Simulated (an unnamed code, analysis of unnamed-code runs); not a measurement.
# Calculated records

## C (Fd-3m):NV (−1): vertical and relaxed excitation energies

The cell holds 215 atoms: 214 C and 1 N. Cell: a = 10.715 Å, b = 10.715 Å, c = 10.715 Å, α = 90.0°, β = 90.0°, γ = 90.0°. It derives from C (space group Fd-3m). Nearest the centre at fractional (0.417, 0.417, 0.417): N105 at 1.63 Å, C106 at 1.70 Å, C107 at 1.70 Å, C108 at 1.70 Å, C16 at 2.51 Å, C31 at 2.51 Å, C78 at 2.51 Å, C109 at 2.51 Å. The cell carries charge −1.

| Quantity | Value |
| --- | --- |
| method | plane-wave PAW DFT, PBE; Delta-SCF with one electron moved between two levels, relaxation of all atoms (and 4 further levels or steps) |
| program | unnamed code and analysis of the unnamed code runs 0.2.0 |
| settings of one run | cutoff 420 eV, 1×1×1 k-mesh, smearing width 0.01 eV, host energy dense -250.808 eV/atom, host miss at planned k 0.00841981 eV/atom, planned k 1x1x1 Gamma-centred, transition between two localised levels, KS gap 1.8492 eV, participation (11.1453, 5.88064), PAW set soft 2, cell from the host's, relaxed in a run of its own |
| cost | 19 runs, 20 min in all on 4 threads of Arm Neoverse V2, shared host (the runs of this entry) |
| notes | The cell carries charge −1 in a uniform background. The run is spin-polarised, with a total moment of 2.00 μB a cell (absolute 2.21). One k-point samples the zone, so gaps and level spacings can miss the band edges. The program’s warnings: band table not solved further, moment headroom below auto and structure snapped to symmetry. The transition’s oscillator strength, for one electron and summed over the 2 partners of the upper level, is 0.27. Dipoles at one k-point of a small cell are rough, and the lifetime can be off by several times. Against the measured 1.945 eV (arxiv:1807.08889), the computed zero-phonon line (PBE) is 1.702 eV: 0.243 eV too low (12 %). Limits: PBE makes the gap too small and tends to spread out bound carriers. |
| zero-phonon energy (PBE) | 1.70 eV |
| vertical absorption | 1.89 eV |
| vertical emission | 1.54 eV |
| Stokes shift | 0.35 eV |
| ΔQ | 0.56 amu½ Å |
| Huang–Rhys factor on the line (ground state) | 2.5 |
| phonon energy of the effective mode | 65 meV |
| radiative lifetime | 26 ns |
| zero-phonon line (PBE), computed and measured | 1.702 and 1.945 eV |

NV at charge −1 has its zero-phonon energy at 1.70 eV under PBE, absorbs at 1.89 eV and emits at 1.54 eV. From the lower to the upper state's minimum the largest moves are 0.06 to 0.07 Å, by 3 C and 1 N atoms, 1.6 to 1.7 Å from the defect's centre.

[Hosts, paths, dates, database ids (printed as entryN), source tags and the programs' standing remarks are cut or masked in the printed files.]
